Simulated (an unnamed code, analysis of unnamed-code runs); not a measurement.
# Formation energy and levels of the vacancy V_K in K2TiF6 (P-3m1)

Aim: at which Fermi levels does V_K in K2TiF6 (P-3m1) change its charge? The model is a cell of 54 host atoms with 1 K taken out.

Method: place-levels on r2SCAN runs: charge-transition levels and formation energies with image-charge correction and potential alignment at the atomic sites, in the unnamed code.

## (1) Set-up

The cell holds 53 atoms: 11 K, 6 Ti and 36 F. Its edges and angles: a = 9.874 Å, b = 9.874 Å, c = 9.207 Å, α = 90.0°, β = 90.0°, γ = 120.0°. It derives from K2TiF6 (space group P-3m1). Nearest the centre at fractional (0.667, 0.667, 0.650): F44 at 2.79 Å, F37 at 2.79 Å, F41 at 2.79 Å, F50 at 2.87 Å, F51 at 2.87 Å, F46 at 2.87 Å, F47 at 2.87 Å, F49 at 2.87 Å.

Known beforehand: the electronic dielectric constant, (2.35, 2.35, 2.30), and the static one, (9.46, 9.46, 10.69), from a response run on this crystal (DFPT, PBEsol) at that run's own cell.

The cell's shortest repeat is 9.2 Å.

## (2) The runs of each charge state

Levels follow from differences of total energies between charge states, each relaxed by itself.

Random displacements of about 0.05 Å break the site symmetry at the start, so that the relaxation can reach a distorted minimum if there is one. Forces are taken at the zone centre alone. The cell holds 1 electron more than the neutral one, with a uniform background that keeps it neutral on the whole.

The sampling was tested on the host first: at the k-points planned (1x1x1 Gamma-centred) its energy lies 0.001 eV an atom from the dense-mesh value, under the bound of 0.02 eV set for this test; that bounds the host's error, not the defect's.

One state's input; the others differ in charge, spin, start and seed, and in occupations where the table says so.

qm1.relax_smeared/input.yaml

```yaml
crystal:
  lattice:
    - [8.55128666, 4.93708766, 0.0]
    - [-8.55128666, 4.93708766, 0.0]
    - [0.0, 0.0, 9.20668918]
  atoms:
    - { symbol: K, position: [0.0, 0.66666667, 0.35013632] }
    - { symbol: K, position: [0.33333333, 0.33333333, 0.35013632] }
    - { symbol: K, position: [0.66666667, 0.0, 0.35013632] }
[... 7 atom lines left out ...]
    - { symbol: F, position: [0.49092518, 0.66666667, 0.38673714] }
[... 3 atom lines left out ...]
    - { symbol: F, position: [0.66666667, 0.49092518, 0.38673714] }
[... 2 atom lines left out ...]
    - { symbol: F, position: [0.84240815, 0.84240815, 0.38673714] }
[... 9 atom lines left out ...]
    - { symbol: K, position: [0.0, 0.66666667, 0.85013632] }
    - { symbol: K, position: [0.33333333, 0.33333333, 0.85013632] }
    - { symbol: K, position: [0.66666667, 0.0, 0.85013632] }
[... 2 atom lines left out ...]
    - { symbol: Ti, position: [0.0, 0.0, 0.5] }
    - { symbol: Ti, position: [0.33333333, 0.66666667, 0.5] }
    - { symbol: Ti, position: [0.66666667, 0.33333333, 0.5] }
[... 1 atom line left out ...]
    - { symbol: F, position: [0.49092518, 0.66666667, 0.88673714] }
[... 3 atom lines left out ...]
    - { symbol: F, position: [0.66666667, 0.49092518, 0.88673714] }
[... 2 atom lines left out ...]
    - { symbol: F, position: [0.84240815, 0.84240815, 0.88673714] }
[... 1 atom line left out ...]
    - { symbol: F, position: [0.49092518, 0.82425852, 0.61326286] }
    - { symbol: F, position: [0.82425852, 0.49092518, 0.61326286] }
[... 1 atom line left out ...]
    - { symbol: F, position: [0.50907482, 0.33333333, 0.61326286] }
    - { symbol: F, position: [0.84240815, 0.0, 0.61326286] }
    - { symbol: F, position: [0.0, 0.84240815, 0.61326286] }
    - { symbol: F, position: [0.33333333, 0.50907482, 0.61326286] }
    - { symbol: F, position: [0.66666667, 0.17574148, 0.61326286] }
  host:
    repeats: [1, 1, 2]
    atoms:
      - { symbol: K, position: [0.0, 0.66666667, 0.70027265] }
      - { symbol: K, position: [0.33333333, 0.33333333, 0.70027265] }
      # ... 25 more atoms of the perfect host
total_charge: -1
basis:
  ecutwfc: 500
  xc_grid: 2
hamiltonian:
  xc: r2scan
kpoints:
  mp_grid: { grid: [1, 1, 1] }
scf:
  occupations: { method: fermi_dirac, width: 0.01 }
  max_iter: 100
output:
  forces: true
  charged_corrections:
    epsilon: [2.35, 2.35, 2.3]
    static_epsilon: [9.46, 9.46, 10.69]
    defect_position: [0.666667, 0.666667, 0.649864]
relax:
  f_tol: 0.01
  max_steps: 80
  random_displacement: { amplitude: 0.05, seed: 8944 }
checkpoint:
  write: "../qm1.relax_smeared.run"
  compress: false
  write_wavefunctions: true
  write_every: 100000
```

The run is started by

```bash
$ dft run input.yaml --threads 4 --pin off --max-ram 7536MiB --backend cpu --events-out ev --progress --plain --runs-dir out
```

The run of this state that the levels use, under r2SCAN:

qm1.point/input.yaml

```yaml
crystal:
  checkpoint: "../qm1.relax_smeared.run"
  host: checkpoint
total_charge: -1
basis:
  ecutwfc: 500
  xc_grid: 2
hamiltonian:
  xc: r2scan
kpoints:
  mp_grid: { grid: [1, 1, 1] }
scf:
  occupations: { method: fermi_dirac, width: 0.01 }
  max_iter: 100
output:
  forces: true
  eigenvalues: true
  charged_corrections:
    epsilon: [2.35, 2.35, 2.3]
    static_epsilon: [9.46, 9.46, 10.69]
    defect_position: [0.666667, 0.666667, 0.649864]
  eigenstates: { localisation: true }
  populations: true
  band_densities: [{ bands: [v1, v1] }, { bands: [c1, c1] }]
  write_density: true
  write_potential: true
  volumetric_format: npy
  elf: true
checkpoint:
  read: "../qm1.relax_smeared.run"
  write: "../qm1.point.run"
  compress: false
  write_wavefunctions: false
  write_every: 100000
```

Relaxations under r2SCAN at the zone centre alone; times on 4 threads of Arm Neoverse V1, shared host:

```
charge  moment (μB)  occupations    outcome  steps  largest displacement against the far atoms (Å)     time
    −1            0  fermi-dirac  converged      6                                            0.20     61 s
     0            1  fermi-dirac  converged      6                                            0.19  4.4 min
```

Single points under r2SCAN at the zone centre alone; times on 4 threads of Arm Neoverse V1, shared host:

```csv
charge,moment (μB),occupations,outcome,time
−1,0,fermi-dirac,converged,8.1 s
0,1,fermi-dirac,converged,25 s
```

Distances (Å) from the ideal centre to the nearest atoms after relaxation with r2SCAN:

```
charge  moment (μB)      1.      2.      3.      4.      5.      6.
    −1            0  F 2.86  F 2.86  F 2.86  F 2.96  F 2.96  F 2.96
     0            1  F 2.86  F 2.86  F 2.86  F 2.96  F 2.96  F 2.96
```

## (3) place-levels, r2SCAN

A charged cell interacts with its images and the background, and its potential has another zero than the host's. place-levels removes the first by a point-charge model, screened by the static dielectric constant since the ions have relaxed around the charge, and the second by comparing potentials at atoms far from the defect.

The host is a run of the defect-free crystal in the same cutoffs, grids and k-points, so that basis and sampling errors cancel in part in the differences. Its band edges come from a run of the primitive cell that searches the zone for them. The host is run in a cell of 27 atoms on a matching mesh. Chemical potentials are energies per atom of K (bcc), run with the same functional and cutoff.

levels.point.yaml

```yaml
host:
  run: host.point.run
  levels_from: { run: edges.point.run }
states: [qm1.point.run, q0_M1.point.run]
geometry_from:
  qm1.point.run: qm1.relax_smeared.run
  q0_M1.point.run: q0_M1.relax_smeared.run
  host.point.run: host.relax.run
chemical_potentials:
  K:
    energy: -1542.480493
    dataset: <sha256 of the dataset>
epsilon: [2.35, 2.35, 2.3]
static_epsilon: [9.46, 9.46, 10.69]
vertical:
  - { from: qm1.point.run, to: qm1.point_neutral.run }
```

The run is started by

```bash
$ dft place-levels levels.point.yaml -- --threads 4 --pin off --max-ram 7536MiB
```

Numbers of over 12 decimals in the logs are rounded to 6 here.

Log:

```text
[... repeated set-up lines and file paths are left out, and long positions are rounded to six places ...]
(0/-1) 0.229 eV above the valence edge, 5.244 eV under the conduction edge
formation energy of charge 0: +7.840 eV with the Fermi level at the valence edge
formation energy of charge -1: +8.069 eV with the Fermi level at the valence edge
vertical -1 to 0: no energy, since no alignment is typed
  the change from vertical[0].from (qm1.point.run) to vertical[0].to (qm1.point_neutral.run): by its potential at epsilon [2.35, 2.35, 2.3] it stands at 0.167 0.167 0.467, with an rms radius of about 5.8 Å (3.4 3.5 3.1 Å across the planes of the cell's [...]
  edges by r2scan of host.levels_from (edges.point.run), its mesh sampled to repeats of 27.62 Å (the valence edge +0.009 eV and the conduction edge -0.001 eV from those of the host's own run), gap 5.474 eV; the host is sampled to repeats of 9.21 Å
  the defect's cells are sampled to repeats of 9.21 Å, like sampling
  charge 0: +0.000 eV for its dipole among its images, +0.000 omitted
  states[1] (q0_M1.point.run): levels filled in part (TS 0.007 eV): its energy is of no whole electron's
  charge -1: -61221.9233 eV with its correction of +0.594 eV, at epsilon [9.46, 9.46, 10.69], aligned at sites: -0.2727 eV, mean over 32 atomic sites at or beyond 4.60 Å from the defect at [0.6667, 0.6667, 0.6499], with +0.016779 for the charge's moments and [...]
  of states[1] (q0_M1.point.run): its only k-point is the zone centre, where a defect's energies can be off by tenths of an eV or more: see "From the zone centre to a mesh" in the quickstart; [...]
  of states[0] (qm1.point.run): it parts from the run at its places by a charge that spreads by about 3.5 Å along one vector (1.5 Å or more is wide), by its potential at epsilon [2.35, 2.35, 2.3], taken for that of held ions (one typed too small widens it), [...]
  of vertical[0].from (qm1.point.run): its only k-point is the zone centre, where a defect's energies can be off by tenths of an eV or more: see "From the zone centre to a mesh" in the quickstart; [...]
  vertical[0].to (qm1.point_neutral.run): levels filled in part (TS 0.007 eV): its energy is of no whole electron's
  of vertical[0].to (qm1.point_neutral.run): its only k-point is the zone centre, where a defect's energies can be off by tenths of an eV or more: see "From the zone centre to a mesh" in the quickstart; [...]
```

Wall time 0.23 s (4 threads of Arm Neoverse V1, shared host).

Levels between the charges placed, in eV above the valence top:

```
        gap (eV)  (0/−1)
r2SCAN      5.47    0.23
```

Corrections by state:

```
charge  moment (μB)  image terms and alignment (eV)  band filling (eV)                                ε used  over the lowest of its charge, as the program ranks them, band filling apart (eV)
     0          1.0                           0.000                  -                                     -                                                                              0.000
    −1          0.0                           0.594                  -  principal values (9.46, 9.46, 10.69)                                                                              0.000
```

The charged structures listed were also run neutral, and place-levels reads from each pair, by the potential or the spins, how wide the charge is by which they differ; that can be the carrier of either run.

```csv
charge,rms radius (Å),spread where it is widest against the cell (Å),wide from (Å),reading
−1,5.8,3.45,1.48,wide
```

The neutral runs of these pairs need not share the spin of the lowest neutral state, and very wide values only mean spread over the cell.

From the program's caveats on the states, each cut to its opening words:

- charge 0 (1 μB), −1: its only k-point is the zone centre, where a defect's energies can be off by tenths of an eV or more
- charge 0 (1 μB): its displacements don't fall off away from the defect: farther atoms stand 0.05 Å off the host's places
- charge 0 (1 μB): flagged: stability check not made
- charge −1: it parts from the run at its places by a charge that spreads by about 3.5 Å along one vector (1.5 Å or more is wide), by its potential at epsilon [2.35, 2.35, [...]
- charge −1: its alignment with the host at atomic sites is doubtful: the mean over the far sites moves by -0.0546 eV from their farther parts to their nearer, more than [...]
- charge −1: the far atoms show a dipole or second moment of the defect's charge, for which the correction takes or leaves out 0.078 eV: further moments aren't read, and [...]
- charge −1: its displacements don't fall off away from the defect: farther atoms stand 0.052 Å off the host's places

Chemical potentials of the elements' reference phases, run alike. Formation energies (elemental references), with the Fermi level at the valence top and at the conduction bottom (gap 5.47 eV):

| charge | at valence top (eV) | at conduction bottom (eV) | correction included (eV) |
| --- | --- | --- | --- |
| 0 | 7.84 | 7.84 | 0.00 |
| −1 | 8.07 | 2.60 | 0.59 |

| Fermi level (eV) | lowest formation energy (eV) |
| --- | --- |
| 0.00 | 7.84 |
| 0.50 | 7.57 |
| 0.99 | 7.07 |
| 1.49 | 6.58 |
| 1.99 | 6.08 |
| 2.49 | 5.58 |
| 2.99 | 5.08 |
| 3.48 | 4.58 |
| 3.98 | 4.09 |
| 4.48 | 3.59 |
| 4.98 | 3.09 |
| 5.47 | 2.60 |

## (4) Summary of results

```
gap of the host                                                             : 5.47 eV (r2SCAN)
level (0/minus 1)                                                           : 0.23 eV above the valence top
lowest of the charges placed, just above the valence top (0.02 eV)          : 0
lowest of the charges placed, just below the conduction bottom (0.02 eV)    : −1
lowest formation energy at mid-gap of the charges run, elemental references : 5.33 eV
```

In words: Of the charges placed (−1 and 0), the lowest changes at 0.23 eV (0/−1) above the valence top, in a gap of 5.47 eV. (0/−1) lies nearer to a band edge than the share of the finite-size correction in it (0.59 eV), and that correction holds for a localised charge alone. Charges above 0 and below −1 were not placed, so these runs say nothing of levels that involve them. States placed: 0 at 1 μB; −1 at 0 μB. Other spin states or structures, where not listed, weren't placed. The program doubts the alignment of potentials for at least one state, a sign that the cell is small. Keep in mind: sampling at the zone centre alone can move energies of charged and open-shell states by tenths of an eV or more in cells of this size; r2SCAN makes the gap too small and tends to spread out bound carriers; where a gas molecule sets a chemical potential or the host's formation energy, its binding is uncorrected.

[Logs are printed without paths, hosts, clocks, repeated set-up lines and the standing remarks that a program may print on its own settings, such as how far it seeks lower states.]

[Hosts, paths, dates, database ids (printed as entryN), source tags and the programs' standing remarks are cut or masked in the printed files.]

[Where a table of states has a column of steps, it counts the stored structures, which are thinned; the runs took as many ionic steps or more.]

[A defect's name tells the site on which it was built; relaxed atoms can leave that site.]

[For some hosts the program warned that the k-mesh of the response run may be too coarse for force constants and the static dielectric constant; such warnings are not shown here.]
